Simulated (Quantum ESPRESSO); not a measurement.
# O K edges of CdH2O2, CaTiO3 and KTaO3

What does the O K edge say about the empty states of the neighbours?

Each spectrum comes from a core-hole supercell calculation (Quantum ESPRESSO XSpectra, LDA, full core hole (charged cell), supercells with 5.5 to 5.8 Å between holes, Lorentzian half width 0.4 eV up to 4 eV, rising linearly to 1.75 eV at 25 eV (folded afterwards from narrower runs), without spin-orbit coupling). Logs are left out.

## (1) The absorbers

| crystal | absorber's surroundings | own zero (eV) | rising edge (eV) | first and strongest maxima up to 24 eV above its own zero, eV (height) |
| --- | --- | --- | --- | --- |
| CdH2O2 (C2) | 1 H at 0.98 Å, 1 Cd at 2.31 Å, 1 Cd at 2.36 Å and 1 Cd at 2.39 Å (distorted tetrahedral, site symmetry 1) | 524.8 | 527.1 | 4.3 eV (2.57), 6.8 eV (1.88) and 21.5 eV (0.98) |
| CaTiO3 (perovskite at 1598 K, I4/mcm) | 2 Ti at 1.95 Å (bent, 170°, site symmetry m2m) | 524.4 | 525.1 | 1.4 eV (1.29), 4.7 eV (2.24), 13.7 eV (1.37) and 20.6 eV (0.84) |
| KTaO3 (Pm-3m) | 2 Ta at 1.99 Å (linear, site symmetry 4/mmm) | 524.7 | 525.8 | 2.1 eV (1.47), 8.0 eV (2.20), 12.5 eV (1.12) and 20.6 eV (0.85) |

The rising edge is the photon energy at which the scaled intensity first reaches 0.6 (total-energy differences plus the lowest empty eigenvalue of the charged cell, less 8.8 eV, the free-atom term for the hole's spin); it carries a common error. In the free atom LDA prices this hole about 4 eV below PBE, which is itself good to a few eV.

## (2) The spectra

Energy from 524.4 eV, the lowest zero; each curve has a mean of 1 over its first 20 eV:

| E (eV) | CdH2O2 | CaTiO3 | KTaO3 |
| --- | --- | --- | --- |
| -2.00 | 0.05 | 0.07 | 0.06 |
| -1.25 | 0.06 | 0.10 | 0.08 |
| -0.50 | 0.08 | 0.15 | 0.11 |
| 0.25 | 0.11 | 0.35 | 0.18 |
| 1.00 | 0.17 | 0.97 | 0.40 |
| 1.75 | 0.31 | 1.09 | 0.89 |
| 2.50 | 0.52 | 0.69 | 1.44 |
| 3.25 | 1.00 | 1.06 | 1.04 |
| 4.00 | 1.81 | 1.53 | 0.78 |
| 4.75 | 2.54 | 2.24 | 0.57 |
| 5.50 | 1.92 | 1.48 | 0.84 |
| 6.25 | 1.72 | 0.84 | 1.18 |
| 7.00 | 1.84 | 0.72 | 1.69 |
| 7.75 | 1.80 | 0.80 | 2.10 |
| 8.50 | 1.45 | 0.85 | 2.18 |
| 9.25 | 1.14 | 0.97 | 1.85 |
| 10.00 | 1.01 | 1.02 | 1.32 |
| 10.75 | 0.90 | 1.00 | 1.03 |
| 11.50 | 0.79 | 1.02 | 1.08 |
| 12.25 | 0.67 | 1.14 | 1.11 |
| 13.00 | 0.57 | 1.31 | 1.12 |
| 13.75 | 0.54 | 1.37 | 0.99 |
| 14.50 | 0.52 | 1.21 | 0.81 |
| 15.25 | 0.53 | 0.93 | 0.63 |
| 16.00 | 0.57 | 0.75 | 0.51 |
| 16.75 | 0.63 | 0.67 | 0.47 |
| 17.50 | 0.71 | 0.67 | 0.49 |
| 18.25 | 0.78 | 0.68 | 0.56 |
| 19.00 | 0.84 | 0.73 | 0.65 |
| 19.75 | 0.89 | 0.80 | 0.74 |
| 20.50 | 0.93 | 0.84 | 0.83 |
| 21.25 | 0.97 | 0.81 | 0.84 |
| 22.00 | 0.98 | 0.76 | 0.74 |
| 22.75 | 0.95 | 0.70 | 0.62 |
| 23.50 | 0.91 | 0.63 | 0.52 |
| 24.25 | 0.86 | 0.57 | 0.46 |
| 25.00 | 0.81 | 0.52 | 0.42 |
| 25.75 | 0.77 | 0.51 | 0.42 |
| 26.50 | 0.73 | 0.51 | 0.45 |
| 27.25 | 0.69 | 0.53 | 0.51 |
| 28.00 | 0.67 | 0.56 | 0.59 |
| 28.75 | 0.66 | 0.58 | 0.66 |
| 29.50 | 0.67 | 0.60 | 0.72 |
| 30.25 | 0.68 | 0.62 | 0.77 |
| 31.00 | 0.68 | 0.63 | 0.81 |
| 31.75 | 0.67 | 0.65 | 0.85 |

## (3) Reading

After the best relative shift (up to 4 eV allowed) the most alike pair, KTaO3 (Pm-3m) and CdH2O2 (C2), differs by 42 % r.m.s., the least alike, CaTiO3 (perovskite at 1598 K, I4/mcm) and CdH2O2 (C2), by 48 %. Between 0 and 20 eV on the axis shown, these two part most near 7.2 eV, where CdH2O2 (C2) is higher by 1.1. The rising edges span 2.0 eV, lowest for CaTiO3 (perovskite at 1598 K, I4/mcm). For CdH2O2 (C2): a K edge sees empty p states on the absorber. For CaTiO3 (perovskite at 1598 K, I4/mcm): a K edge sees empty p states; the first features are O p mixed into the empty d states of the Ti neighbours, and the broad ones above probably into the cations' higher empty bands. For KTaO3 (Pm-3m): a K edge sees empty p states; the first features are O p mixed into the empty d states of the Ta neighbours, and the broad ones above probably into the cations' higher empty bands.

 Lifetime broadening is put in by hand, and intensities beyond about 20 eV depend on it. All cells keep the holes under 6.5 Å apart, so shapes are probably not fully converged. CaTiO3 (perovskite at 1598 K, I4/mcm) has several inequivalent sites of the absorber; only the listed one is shown, while a measurement adds them all. The structures are entries of the Crystallography Open Database and the Materials Project (computed), used as given.

Wall times in the study that this comes from, which may hold more runs than are used here (LDA), on shared hosts:

| program | run | formula | atoms | k-mesh | cutoff | core hole | hardware | runs | wall time |
| --- | --- | --- | --- | --- | --- | --- | --- | --- | --- |
| Quantum ESPRESSO's pw.x | SCF | KTaO3 | 5 | 7×7×7 | 50 Ry | – | 4 MPI ranks of Intel Xeon Platinum 8488C (Sapphire Rapids) | 1 | 13 s |
| Quantum ESPRESSO's pw.x | SCF | KTaO3 | 10 | 5×5×5 | 50 Ry | various | 4 MPI ranks of Intel Xeon Platinum 8488C (Sapphire Rapids) | 3 | 27 to 38 s each |
| Quantum ESPRESSO's ld1.x | pseudopotential | KTaO3 | 10 | – | – | FCH | 1 thread of Intel Xeon Platinum 8488C (Sapphire Rapids) | 1 | 0.79 s |
| Quantum ESPRESSO's xspectra.x | absorption spectrum | KTaO3 | 10 | 6×6×6 | 50 Ry | FCH | 4 MPI ranks of Intel Xeon Platinum 8488C (Sapphire Rapids) | 1 | 2.6 min |
| Quantum ESPRESSO's pw.x | SCF | CaTiO3 | 10 | 5×5×5 to 7×7×7 | 52 Ry | various | 4 MPI ranks of Arm Neoverse V2 | 4 | 54 s to 2.5 min each |
| Quantum ESPRESSO's ld1.x | pseudopotential | CaTiO3 | 10 | – | – | FCH | 1 thread of Arm Neoverse V2 | 1 | 0.62 s |
| Quantum ESPRESSO's xspectra.x | absorption spectrum | CaTiO3 | 10 | 6×6×6 | 52 Ry | FCH | 4 MPI ranks of Arm Neoverse V2 | 1 | 3.5 min |
| Quantum ESPRESSO's pw.x | SCF | CdH2O2 | 5 | 9×9×6 | 50 Ry | – | 4 MPI ranks of Arm Neoverse V1 | 1 | 36 s |
| Quantum ESPRESSO's pw.x | SCF | CdH2O2 | 15 | 4×4×4 | 50 Ry | various | 4 MPI ranks of Arm Neoverse V1 | 3 | 1.8 to 2.2 min each |
| Quantum ESPRESSO's ld1.x | pseudopotential | CdH2O2 | 15 | – | – | FCH | 1 thread of Arm Neoverse V1 | 1 | 0.64 s |
| Quantum ESPRESSO's xspectra.x | absorption spectrum | CdH2O2 | 15 | 5×5×5 | 50 Ry | FCH | 4 MPI ranks of Arm Neoverse V1 | 1 | 4.3 min |

Each time is that of one step. Some steps read the files of earlier runs, which need not all be listed here.

[Hosts, paths, dates, database ids (printed as entryN), source tags and the programs' standing remarks are cut or masked in the printed files.]

[This study's Quantum ESPRESSO runs used version 7.5.]
